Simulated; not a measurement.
# V_N (+2) in a 72-atom cell of AlN (P6_3mc)

Wanted: the geometry of V_N at charge +2 in AlN (P6_3mc), and the states that it brings. We take a cell of 72 host atoms with 1 N taken out.

Main program and level: unnamed code; plane-wave PAW DFT, r2SCAN; relaxation and single points of a defect supercell at fixed charge in a uniform background.

## 1. Set-up

The cell holds 71 atoms: 36 Al and 35 N. Cell: a = 9.459 Å, b = 9.459 Å, c = 10.106 Å, α = 90.0°, β = 90.0°, γ = 120.0°. It derives from AlN (space group P6_3mc). Nearest the centre at fractional (0.556, 0.444, 0.440): Al26 at 1.92 Å, Al57 at 1.92 Å, Al34 at 1.92 Å, Al33 at 1.93 Å, N63 at 3.11 Å, N32 at 3.11 Å, N39 at 3.11 Å, N28 at 3.11 Å. The cell carries charge +2.

Coordinates:

```xyz
71
Lattice="9.4594 0.0000 0.0000 -4.7297 8.1920 0.0000 0.0000 0.0000 10.1058" Properties=species:S:1:pos:R:3 pbc="T T T"
Al    1.5766    0.9102    2.5224
Al    0.0000    1.8205    5.0489
N     1.5766    0.9102    4.4506
N     0.0000    1.8205    1.9241
Al    1.5766    0.9102    7.5753
Al    0.0000    1.8205   10.1018
N     1.5766    0.9102    9.5035
N     0.0000    1.8205    6.9770
Al    0.0000    3.6409    2.5224
Al   -1.5766    4.5511    5.0489
N     0.0000    3.6409    4.4506
N    -1.5766    4.5511    1.9241
Al    0.0000    3.6409    7.5753
Al   -1.5766    4.5511   10.1018
N     0.0000    3.6409    9.5035
N    -1.5766    4.5511    6.9770
Al   -1.5766    6.3716    2.5224
Al   -3.1531    7.2818    5.0489
N    -1.5766    6.3716    4.4506
N    -3.1531    7.2818    1.9241
Al   -1.5766    6.3716    7.5753
Al   -3.1531    7.2818   10.1018
N    -1.5766    6.3716    9.5035
N    -3.1531    7.2818    6.9770
Al    4.7297    0.9102    2.5224
Al    3.1531    1.8205    5.0489
N     4.7297    0.9102    4.4506
N     3.1531    1.8205    1.9241
Al    4.7297    0.9102    7.5753
Al    3.1531    1.8205   10.1018
N     4.7297    0.9102    9.5035
N     3.1531    1.8205    6.9770
Al    3.1531    3.6409    2.5224
Al    1.5766    4.5511    5.0489
N     1.5766    4.5511    1.9241
Al    3.1531    3.6409    7.5753
Al    1.5766    4.5511   10.1018
N     3.1531    3.6409    9.5035
N     1.5766    4.5511    6.9770
Al    1.5766    6.3716    2.5224
Al    0.0000    7.2818    5.0489
N     1.5766    6.3716    4.4506
N     0.0000    7.2818    1.9241
Al    1.5766    6.3716    7.5753
Al    0.0000    7.2818   10.1018
N     1.5766    6.3716    9.5035
N     0.0000    7.2818    6.9770
Al    7.8828    0.9102    2.5224
Al    6.3062    1.8205    5.0489
N     7.8828    0.9102    4.4506
N     6.3062    1.8205    1.9241
Al    7.8828    0.9102    7.5753
Al    6.3062    1.8205   10.1018
N     7.8828    0.9102    9.5035
N     6.3062    1.8205    6.9770
Al    6.3062    3.6409    2.5224
Al    4.7297    4.5511    5.0489
N     6.3062    3.6409    4.4506
N     4.7297    4.5511    1.9241
Al    6.3062    3.6409    7.5753
Al    4.7297    4.5511   10.1018
N     6.3062    3.6409    9.5035
N     4.7297    4.5511    6.9770
Al    4.7297    6.3716    2.5224
Al    3.1531    7.2818    5.0489
N     4.7297    6.3716    4.4506
N     3.1531    7.2818    1.9241
Al    4.7297    6.3716    7.5753
Al    3.1531    7.2818   10.1018
N     4.7297    6.3716    9.5035
N     3.1531    7.2818    6.9770
```

The host's dielectric constants go in as inputs: (4.49, 4.49, 4.72) for the electrons alone, (8.15, 8.15, 9.65) with the ions, computed on the host (DFPT, PBEsol, on the r2SCAN cell), and a cell off the functional's own equilibrium shifts the ionic part.

The relaxed host is scaled by +1.5 % along all axes; the dielectric constants are those of the unstrained host.

The cell's shortest repeat is 9.5 Å.

Spin is on, and the cell's moment is fixed at 1 μB.

## 2. Geometry, r2SCAN

Random displacements of about 0.05 Å break the site symmetry at the start, so that the relaxation can reach a distorted minimum if there is one. Forces are taken at one point at (¼, ¼, ¼). The cell holds 2 electrons fewer than the neutral one, with a uniform background that keeps it neutral on the whole. The electron count is odd, so at least one spin is unpaired; this run locks the moment at 1 μB.

File qp2_M1.relax/input.yaml:

```yaml
crystal:
  lattice:
    - [3.15311967, 3.0e-08, 0.0]
    - [-1.57655986, 2.73068172, 0.0]
    - [0.0, 0.0, 5.05291244]
  atoms:
    - { symbol: Al, position: [0.66666667, 0.33333333, 0.49920333] }
    - { symbol: Al, position: [0.33333333, 0.66666667, 0.99920333] }
    - { symbol: "N", position: [0.66666667, 0.33333333, 0.88079667] }
    - { symbol: "N", position: [0.33333333, 0.66666667, 0.38079667] }
  supercell: [3, 3, 2]
  defects: [{ vacancy: 34 }]
total_charge: 2
basis:
  ecutwfc: 500
  xc_grid: 2
hamiltonian:
  xc: r2scan
  pseudopotentials: { kind: paw, paw: { folder: soft_1 } }
kpoints:
  mp_grid: { grid: [1, 1, 1], shift: [0.25, 0.25, 0.25] }
magnetization:
  spin_polarized: true
  initial_magnetization: 1
  spin_locking: { lock_magnetization: hard }
scf:
  occupations: { method: fixed }
  max_iter: 80
output:
  forces: true
  charged_corrections: { epsilon: [4.49, 4.49, 4.72], static_epsilon: [8.15, 8.15, 9.65] }
relax:
  f_tol: 0.02
  max_steps: 80
  random_displacement: { amplitude: 0.05, seed: 6020 }
checkpoint:
  write: "../qp2_M1.relax.run"
  compress: false
  write_wavefunctions: true
  write_every: 100000
```

Started as:

```console
$ dft run input.yaml --threads 4 --pin off --max-ram 7536MiB --backend cpu --events-out ev --progress --plain --runs-dir out
```

Numbers of over 12 decimals in the logs are rounded to 6 here.

The program printed:

```text
[... repeated set-up lines and file paths are left out, and long positions are rounded to six places ...]
Warning: This run holds its total moment fixed (magnetization.spin_locking.lock_magnetization: hard) and mixes its density by anderson or broyden (scf.mixing.algorithm, typed or taken by auto). [...]
Engine: dft, aarch64-unknown-linux-gnu
Pseudopotentials: kind: paw
Pseudopotential: Al, paw, valence charge 3, recommended cutoff 500 eV (meta_gga), soft_1/Al.paw
Pseudopotential: N, paw, valence charge 5, recommended cutoff 500 eV (meta_gga), soft_1/N.paw
Functional definition: r2SCAN
  parameter k0 = 0.174
  parameter k1 = 0.065
  parameter a1 = 4.9479
  exchange = r2scan_x(k0 = k0, k1 = k1, a1 = a1)
  correlation = r2scan_c
Crystal: 71 atoms, lattice volume = 783.115 Å³
Basis set: ecut = 500 eV, 19945 PW (Γ), exchange–correlation on 144×144×150 points (8 copies of the dense FFT grid, shifted against one another)
Bands: 212, of which v1, the nominal top of the filled ones, is band 141 counted from 1 (140 counted from 0)
Symmetry: 1 space group operations
k-points: 1
Non-local potential: Al, projectors of the file, l = 0: 2, l = 1: 2, l = 2: 1
Non-local potential: N, projectors of the file, l = 0: 2, l = 1: 2, l = 2: 1
PAW form: soft (Blöchl's): semilocal exchange-correlation on the pseudo side does not see the compensation charge
PAW frozen core: Al, regenerated for the run's functional (the file was generated under x = pbe(κ = 0.804, μ = 0.219515), c = pbe(β = 0.066725))
PAW frozen core: N, regenerated for the run's functional (the file was generated under x = pbe(κ = 0.804, μ = 0.219515), c = pbe(β = 0.066725))
PAW one-centre angular grid: Al, 302 points (default); XC on 160 Gauss nodes
PAW one-centre angular grid: N, 302 points (default); XC on 160 Gauss nodes
Initial density: superposition of atomic densities (chi_scale 0.1, normalization cell, long waves kept (reshape's long-wave potential 0.22 eV rms))
Starting moments: Σ|m| = 1 μB on 71 of 71 sites
Initial wavefunctions: pseudopotential atomic-orbital guess
Functional: x = r2scan, c = r2scan; τ floored in thin density (d = 2e-4 eV/Å³)
SCF iter   1: F=—  HF=-33089.100955 eV  |F-HF|=—  |Δ(HF+E_count)|=         —  Δρ=6.73e-2 (↑6.66e-2 ↓6.73e-2)  dr2=1.84e2  dr2_τ=4.67e0  dr2_m=5.91e-2  M=1.000 μB ∫|m|=1.011 μB  β_m=1.20  ethr=3.10e-3  ⟨swp⟩=5.0  Hψ=1324  notcnv=0  defer=136
preconditioner: auto → Resta (q_TF=auto, 2.300 Å⁻¹)  ε∞=3.3  [insulator: Δε(μ)=1.930 eV  Ē_g=14.728 eV  n_scr=156 (ndim 8)  ℏωp=22.2 eV  f_vac=0.000  ε∞_Penn≈3.3]
spin=Collinear: Resta preconditioning applied to the charge; magnetization (m = ρ↑ − ρ↓) channel mixes plain (no charge-response kernel on spin).
SCF iter   2: F=—  HF=-33051.725200 eV  |F-HF|=—  |Δ(HF+E_count)|=    3.74e1  Δρ=3.34e-2 (↑3.34e-2 ↓3.31e-2)  dr2=4.63e1  dr2_τ=4.20e-1  dr2_m=1.91e-3  M=1.000 μB ∫|m|=1.085 μB  β_m=1.20  ethr=3.10e-3  ⟨swp⟩=3.0  Hψ=734  notcnv=0  defer=138  κ⁻¹=1.0e0(r=1)
SCF iter   3: F=—  HF=-33047.268206 eV  |F-HF|=—  |Δ(HF+E_count)|=    4.46e0  Δρ=1.73e-2 (↑1.73e-2 ↓1.73e-2)  dr2=5.80e0  dr2_τ=6.03e-2  dr2_m=1.03e-2  M=1.000 μB ∫|m|=1.151 μB  β_m=1.20  ethr=3.10e-3  ⟨swp⟩=3.0  Hψ=662  notcnv=0  defer=136  κ⁻¹=5.9e-2(r=2)
SCF iter   4: F=—  HF=-33048.016910 eV  |F-HF|=—  |Δ(HF+E_count)|=   7.49e-1  Δρ=1.25e-2 (↑1.17e-2 ↓1.25e-2)  dr2=3.11e0  dr2_τ=3.27e-2  dr2_m=2.47e-2  M=1.000 μB ∫|m|=1.225 μB  β_m=1.20  ethr=2.06e-3  ⟨swp⟩=2.0  Hψ=552  notcnv=0  defer=136  κ⁻¹=7.7e-3(r=3)
SCF iter   5: F=—  HF=-33048.100322 eV  |F-HF|=—  |Δ(HF+E_count)|=   8.34e-2  Δρ=6.17e-3 (↑6.17e-3 ↓6.11e-3)  dr2=8.42e-1  dr2_τ=9.98e-3  dr2_m=1.70e-2  M=1.000 μB ∫|m|=1.253 μB  β_m=1.20  ethr=1.11e-3  ⟨swp⟩=2.5  Hψ=511  notcnv=0  defer=137  κ⁻¹=6.4e-3(r=4)
SCF iter   6: F=—  HF=-33048.196350 eV  |F-HF|=—  |Δ(HF+E_count)|=   9.60e-2  Δρ=2.26e-3 (↑1.93e-3 ↓2.26e-3)  dr2=1.35e-1  dr2_τ=1.49e-3  dr2_m=6.72e-3  M=1.000 μB ∫|m|=1.239 μB  β_m=1.20  ethr=2.99e-4  ⟨swp⟩=3.0  Hψ=584  notcnv=0  defer=139  κ⁻¹=1.3e-3(r=5)
SCF iter   7: F=—  HF=-33048.211850 eV  |F-HF|=—  |Δ(HF+E_count)|=   1.55e-2  Δρ=1.09e-3 (↑9.86e-4 ↓1.09e-3)  dr2=3.75e-2  dr2_τ=2.92e-4  dr2_m=1.86e-3  M=1.000 μB ∫|m|=1.188 μB  β_m=1.20  ethr=4.81e-5  ⟨swp⟩=2.0  Hψ=586  notcnv=0  defer=139  κ⁻¹=3.6e-4(r=6)
SCF iter   8: F=—  HF=-33048.213312 eV  |F-HF|=—  |Δ(HF+E_count)|=   1.46e-3  Δρ=5.70e-4 (↑5.38e-4 ↓5.70e-4)  dr2=9.76e-3  dr2_τ=9.01e-5  dr2_m=8.72e-5  M=1.000 μB ∫|m|=1.180 μB  β_m=1.20  ethr=1.33e-5  ⟨swp⟩=3.0  Hψ=509  notcnv=0  defer=139  κ⁻¹=4.3e-5(r=7)
SCF iter   9: F=—  HF=-33048.213109 eV  |F-HF|=—  |Δ(HF+E_count)|=   2.02e-4  Δρ=3.18e-4 (↑2.66e-4 ↓3.18e-4)  dr2=2.09e-3  dr2_τ=2.63e-5  dr2_m=6.12e-5  M=1.000 μB ∫|m|=1.177 μB  β_m=1.20  ethr=3.47e-6  ⟨swp⟩=2.5  Hψ=583  notcnv=0  defer=139  κ⁻¹=1.6e-5(r=8)
SCF iter  10: F=—  HF=-33048.213467 eV  |F-HF|=—  |Δ(HF+E_count)|=   3.57e-4  Δρ=1.86e-4 (↑1.28e-4 ↓1.86e-4)  dr2=7.74e-4  dr2_τ=6.32e-6  dr2_m=3.86e-5  M=1.000 μB ∫|m|=1.176 μB  β_m=1.20  ethr=7.43e-7  ⟨swp⟩=2.0  Hψ=501  notcnv=0  defer=139  κ⁻¹=9.2e-6(r=8)
SCF iter  11: F=—  HF=-33048.213569 eV  |F-HF|=—  |Δ(HF+E_count)|=   1.02e-4  Δρ=8.85e-5 (↑6.18e-5 ↓8.85e-5)  dr2=2.09e-4  dr2_τ=1.53e-6  dr2_m=9.37e-6  M=1.000 μB ∫|m|=1.176 μB  β_m=1.20  ethr=2.75e-7  ⟨swp⟩=2.0  Hψ=500  notcnv=0  defer=139  κ⁻¹=3.3e-5(r=8)
SCF iter  12: F=—  HF=-33048.213574 eV  |F-HF|=—  |Δ(HF+E_count)|=   5.08e-6  Δρ=3.90e-5 (↑3.42e-5 ↓3.90e-5)  dr2=3.17e-5  dr2_τ=3.26e-7  dr2_m=1.02e-6  M=1.000 μB ∫|m|=1.177 μB  β_m=1.20  ethr=7.44e-8  ⟨swp⟩=2.0  Hψ=506  notcnv=0  defer=139  κ⁻¹=1.6e-5(r=8)
SCF iter  13: F=—  HF=-33048.213579 eV  |F-HF|=—  |Δ(HF+E_count)|=   4.72e-6  Δρ=2.19e-5 (↑2.13e-5 ↓2.19e-5)  dr2=1.13e-5  dr2_τ=1.01e-7  dr2_m=2.08e-7  M=1.000 μB ∫|m|=1.177 μB  β_m=1.20  ethr=3.56e-9  ⟨swp⟩=3.0  Hψ=985  notcnv=0  κ⁻¹=7.2e-6(r=8)
SCF iter  14: F=—  HF=-33048.213581 eV  |F-HF|=—  |Δ(HF+E_count)|=   2.21e-6  Δρ=1.16e-5 (↑1.05e-5 ↓1.16e-5)  dr2=2.44e-6  dr2_τ=3.19e-8  dr2_m=8.76e-8  M=1.000 μB ∫|m|=1.177 μB  β_m=1.20  ethr=3.56e-9  ⟨swp⟩=3.0  Hψ=934  notcnv=0  κ⁻¹=2.4e-5(r=8)
SCF iter  15: F=-33048.213581 eV  HF=-33048.213581 eV  |F-HF|=1.42e-8  |Δ(HF+E_count)|=   3.01e-7  Δρ=4.77e-6 (↑4.68e-6 ↓4.77e-6)  dr2=4.26e-7  dr2_τ=6.89e-9  dr2_m=8.41e-9  M=1.000 μB ∫|m|=1.177 μB  ethr=8.68e-10  ⟨swp⟩=2.5  Hψ=816  notcnv=0
SCF 1 converged in 15 iterations: F = -33048.213581 eV  dr2 = 4.26e-7
  greatest PAW one-centre occupation: 0.799 electrons in one spin orbital (limit 2), on the N atom at site 58 (counted from 0), in its partial waves of l = 0
[...]
SCF iter   3: F=—  HF=-33051.885021 eV  |F-HF|=—  |Δ(HF+E_count)|=   5.33e-5  Δρ=1.36e-4 (↑1.34e-4 ↓1.36e-4)  dr2=5.34e-4  dr2_τ=2.63e-6  dr2_m=1.76e-7  M=1.000 μB ∫|m|=1.102 μB  β_m=1.20  ethr=5.86e-7  ⟨swp⟩=2.0  Hψ=495  notcnv=0  defer=138  κ⁻¹=1.3e-1(r=2)
SCF iter   4: F=—  HF=-33051.885046 eV  |F-HF|=—  |Δ(HF+E_count)|=   2.49e-5  Δρ=5.60e-5 (↑5.48e-5 ↓5.60e-5)  dr2=9.24e-5  dr2_τ=6.28e-7  dr2_m=2.38e-7  M=1.000 μB ∫|m|=1.102 μB  β_m=1.20  ethr=1.90e-7  ⟨swp⟩=2.0  Hψ=502  notcnv=0  defer=138  κ⁻¹=1.5e-2(r=3)
SCF iter   5: F=—  HF=-33051.884524 eV  |F-HF|=—  |Δ(HF+E_count)|=   5.23e-4  Δρ=1.77e-5 (↑1.75e-5 ↓1.77e-5)  dr2=1.13e-5  dr2_τ=6.16e-8  dr2_m=4.89e-8  M=1.000 μB ∫|m|=1.102 μB  β_m=1.20  ethr=3.29e-8  ⟨swp⟩=2.0  Hψ=518  notcnv=0  defer=136  κ⁻¹=1.4e-3(r=4)
SCF iter   6: F=—  HF=-33051.884525 eV  |F-HF|=—  |Δ(HF+E_count)|=   1.68e-6  Δρ=9.14e-6 (↑8.78e-6 ↓9.14e-6)  dr2=2.58e-6  dr2_τ=1.47e-8  dr2_m=2.17e-8  M=1.000 μB ∫|m|=1.102 μB  β_m=1.20  ethr=4.02e-9  ⟨swp⟩=2.0  Hψ=488  notcnv=0  defer=136  κ⁻¹=4.4e-4(r=5)
SCF iter   7: F=—  HF=-33051.884526 eV  |F-HF|=—  |Δ(HF+E_count)|=   4.55e-7  Δρ=3.80e-6 (↑3.80e-6 ↓3.59e-6)  dr2=3.29e-7  dr2_τ=3.14e-9  dr2_m=7.95e-9  M=1.000 μB ∫|m|=1.102 μB  β_m=1.20  ethr=9.18e-10  ⟨swp⟩=2.0  Hψ=497  notcnv=0  defer=136  κ⁻¹=2.1e-4(r=6)
SCF iter   8: F=-33051.884526 eV  HF=-33051.884526 eV  |F-HF|=2.00e-8  |Δ(HF+E_count)|=   1.24e-7  Δρ=1.74e-6 (↑1.74e-6 ↓1.73e-6)  dr2=6.58e-8  dr2_τ=5.43e-10  dr2_m=1.57e-10  M=1.000 μB ∫|m|=1.102 μB  ethr=3.56e-11  ⟨swp⟩=3.5  Hψ=995  notcnv=0
SCF 8 converged in 8 iterations: F = -33051.884526 eV  dr2 = 6.58e-8
relax step   8: F+E_penalty+E_count = -33051.88452596 eV  Δ(F+E_penalty+E_count) = -3.102e-3 eV  max|allowed force component| = 1.589e-2 eV/Å  Δτ_max = 0.0315 Å  (8 SCF iters, accepted)
NSCF: frozen V_eff on 1 k-points
the band table was solved once a step of the walk had ended and its energy, with any forces and stress, was formed, with the checks that follow a solve (2379 applications of the Hamiltonian). They found nothing against the state; [...]
iter 1 solved again at ethr=2.34e-11 eV; its pass at ethr=3.10e-3 eV (dr2=6.58e-8 eV) is discarded
SCF iter   1: F=—  HF=-33051.884526 eV  |F-HF|=—  |Δ(HF+E_count)|=         —  Δρ=1.74e-6 (↑1.74e-6 ↓1.73e-6)  dr2=6.58e-8  dr2_τ=5.43e-10  dr2_m=1.57e-10  M=1.000 μB ∫|m|=1.102 μB  β_m=1.20  ethr=2.34e-11  ⟨swp⟩=1.0  Hψ=1178  notcnv=0
SCF iter   2: F=-33051.884526 eV  HF=-33051.884526 eV  |F-HF|=1.48e-8  |Δ(HF+E_count)|=   1.12e-8  Δρ=1.30e-6 (↑1.30e-6 ↓1.30e-6)  dr2=3.73e-8  dr2_τ=2.96e-10  dr2_m=1.00e-11  M=1.000 μB ∫|m|=1.102 μB  ethr=2.34e-11  ⟨swp⟩=2.5  Hψ=714  notcnv=0
SCF 9 converged in 2 iterations: F = -33051.884526 eV  dr2 = 3.73e-8
NSCF: frozen V_eff on 1 k-points
the band table was solved once a step of the walk had ended and its energy, with any forces and stress, was formed, with the checks that follow a solve (1557 applications of the Hamiltonian). They found nothing against the state; [...]
SCF converged after 2 iterations
Stability not checked: this state was not tested for a lower state beside it, because the mixer in use, unlike msr1, does not test its closes by its own steps (another_mixer; see scf.mixing.algorithm and scf.lower_state_search)
Magnetization: 1.0000 μB (141.0000 up, 140.0000 down)
Absolute magnetization: 1.1051 μB (∫|ρ↑−ρ↓|, with the PAW one-centre terms)
Spin contamination: 0.0036 ħ² per cell (⟨S²⟩ above its minimum at these occupations)
Per-site moments (μB) at R_I (Å): [(-0.000121011, 0.784162), (-4.183793314679835e-5, 0.788486), (0.029852, 0.766105), [... 68 left out ...]
Free energy (F): -33051.884526 eV
Harris-Foulkes:  -33051.884526 eV  (|F-HF|=1.48e-8)
Internal energy: -33051.884526 eV  (E = F + TS)
E sigma→0 (E₀):  -33051.884526 eV
Fermi energy:    7.068869 (↑ 7.068869, ↓ 6.106493) eV
--- Per-component energies (eV) ---
  E_band       = 265.670664
  E_kinetic    = 5452.599083
  E_local      = -7901.582591  (includes V_loc(G=0)·N_el)
  E_nonlocal   = 1519.906424
  E_hartree    = 2965.066767
  E_xc         = -3366.362715
  E_vxc        = -4104.934175  (∫ρ·V_xc dr)
  E_paw        = -21636.585590  (= ΣΔE_a)
  E_vpaw       = -850.401806  (= ΣTr[D̂ρ^β])
  E_aug_tail   = 0.000081  (compensation charges beyond the density's cutoff)
  E_vtau       = 219.950959  (kinetic-family band-sum trace: ∫τ·v_τ [+ j·A + Jᵃ·Aᵃ] dr)
  E_ewald      = -10081.727325
  E_core_change = -3.198660  (= ΣΔE_core)
  E_smearing   = -0.000000  (= −TS)
  E_closure    = 0.000000  (closes the sum)
  E_deformation_potential = 32.696732  (in the stress; not in F)
  Σ components = -33051.884526   (vs F -33051.884526, Δ=0.00e0)
--- Forces (eV/Å), atoms counted from 1 ---
  atom   1  Al    -0.00193422    -0.00632574     0.00076942
  atom   2  Al    -0.00184943     0.00440380    -0.00001228
  [... 23 atoms left out ...]
  atom  26  Al     0.00086338     0.00459868     0.01055250
  [... 1 atom left out ...]
  atom  28  N      0.00146490     0.01194898     0.00651723
  [... 3 atoms left out ...]
  atom  32  N      0.00183242     0.00591023     0.00310149
  atom  33  Al    -0.00246309    -0.00911256    -0.01382686
  atom  34  Al     0.00855363     0.00292495     0.00691134
  atom  35  N      0.00152748     0.00499593     0.00809958
  [... 3 atoms left out ...]
  atom  39  N      0.00012694     0.00798704     0.00498936
  [... 17 atoms left out ...]
  atom  57  Al    -0.00432894     0.00194945     0.00679506
  [... 1 atom left out ...]
  atom  59  N      0.00312375     0.00678056     0.01079009
  [... 3 atoms left out ...]
  atom  63  N      0.00142561     0.00540241     0.00208566
  [... 8 atoms left out ...]
  max |Σ_I F_I| component: 4.12e-3 eV/Å
--- Charged-cell corrections in eV (Makov–Payne, q = +2.000 e, ε = [8.150, 8.150, 9.650]) ---
  F (periodic)     = -33051.884526  (uncorrected; the corrections below are reported, never added to it)
  E_corr1          = +1.035576  (monopole, q²α_M/2ε̄L, of the cell on which ε is isotropic)
  F Makov-Payne    = -33050.848950  (F + E_corr1; no measured alignment; for a localised charge, not one spread in a band: unchecked)
  no potential alignment in this run, which stands beside a crystal: run the host's input off dft write-host-input, and read the two finished runs by dft place-levels (neither reads a slab, a wire or a sheet, whose cell leaves a vacuum)
--- Band table (eV) ---
  k-point 0 ↑: bands = ["-9.0760", "-8.8197", "-8.7624", "-8.6465", [... 204 left out ...] "16.8398", "16.8674", "16.8884", "16.9511"]
  k-point 0 ↓: bands = ["-9.0592", "-8.7998", "-8.7485", "-8.6275", [... 204 left out ...] "16.8459", "16.8720", "16.8944", "16.9608"]
--- Relaxed structure (8 steps of the walk, 7 accepted, 0 SCFs on fresh bases) ---
  F+E_penalty+E_count = -33051.88452596 eV   max|allowed force component| = 1.589e-2 eV/Å
  atoms:
    - { symbol: Al, position: [0.221154, 0.110462, 0.248637] }
    - { symbol: Al, position: [0.110072, 0.221192, 0.501151] }
    [... 23 atoms left out ...]
    - { symbol: Al, position: [0.431792, 0.196347, 0.508291] }
    [... 1 atom left out ...]
    - { symbol: N, position: [0.443713, 0.219702, 0.188980] }
    [... 3 atoms left out ...]
    - { symbol: N, position: [0.444812, 0.221948, 0.691948] }
    - { symbol: Al, position: [0.555815, 0.444186, 0.206636] }
    - { symbol: Al, position: [0.432203, 0.567868, 0.508341] }
    - { symbol: N, position: [0.443782, 0.556116, 0.188801] }
    [... 3 atoms left out ...]
    - { symbol: N, position: [0.444911, 0.555028, 0.692089] }
    [... 17 atoms left out ...]
    - { symbol: Al, position: [0.803731, 0.568284, 0.508334] }
    [... 1 atom left out ...]
    - { symbol: N, position: [0.780192, 0.556217, 0.188992] }
    [... 3 atoms left out ...]
    - { symbol: N, position: [0.777994, 0.555107, 0.691984] }
    [... 8 atoms left out ...]
```

The job ended after 4.2 min (4 threads of Arm Neoverse V1, shared host; peak memory 2.7 GiB; 16 min of CPU time).

The steps of the relaxation:

```csv
step,energy less that of the first step (eV),largest force component (eV/Å)
1,0.0000,2.1365
2,-2.5042,1.8694
3,-3.4962,0.6093
4,-3.6463,0.2334
5,-3.6623,0.1464
6,-3.6678,0.0768
7,-3.6620,0.2141
8,-3.6709,0.0159
```

Relaxation step 7 was tried and not accepted.

The atoms that moved most (Å, from the sites as typed, ahead of the random displacement, the mean shift of all atoms taken out):

```
atom      dx      dy      dz  length
Al33   0.000   0.000  -0.434   0.434
Al57   0.182   0.106   0.088   0.228
Al26  -0.001  -0.210   0.088   0.228
Al34  -0.178   0.103   0.088   0.224
Al37  -0.039   0.022  -0.038   0.059
Al30  -0.001  -0.045  -0.037   0.058
Al61   0.038   0.023  -0.037   0.058
 N38  -0.003   0.002   0.051   0.051
```

The largest force component ends at 0.0159 eV/Å, within the tolerance of 0.02 eV/Å. The energy fell by 3.67 eV, counted from the randomly displaced start.

Neighbours of the ideal centre at the end:

| atom | distance (Å) |
| --- | --- |
| Al34 | 2.135 |
| Al26 | 2.145 |
| Al57 | 2.146 |
| Al33 | 2.362 |
| N39 | 3.123 |
| N32 | 3.128 |
| N63 | 3.128 |
| N35 | 3.133 |
| N59 | 3.137 |
| N28 | 3.138 |
| Al36 | 3.147 |
| N11 | 3.148 |
| N42 | 3.149 |
| N3 | 3.151 |
| N27 | 3.152 |
| N58 | 3.152 |

(Part 1 of 2 ends here.)

[Logs are printed without paths, hosts, clocks, repeated set-up lines and the standing remarks that a program may print on its own settings, such as how far it seeks lower states.]

[Hosts, paths, dates, database ids (printed as entryN), source tags and the programs' standing remarks are cut or masked in the printed files.]

[A defect's name tells the site on which it was built; relaxed atoms can leave that site.]

[For some hosts the program warned that the k-mesh of the response run may be too coarse for force constants and the static dielectric constant; such warnings are not shown here.]
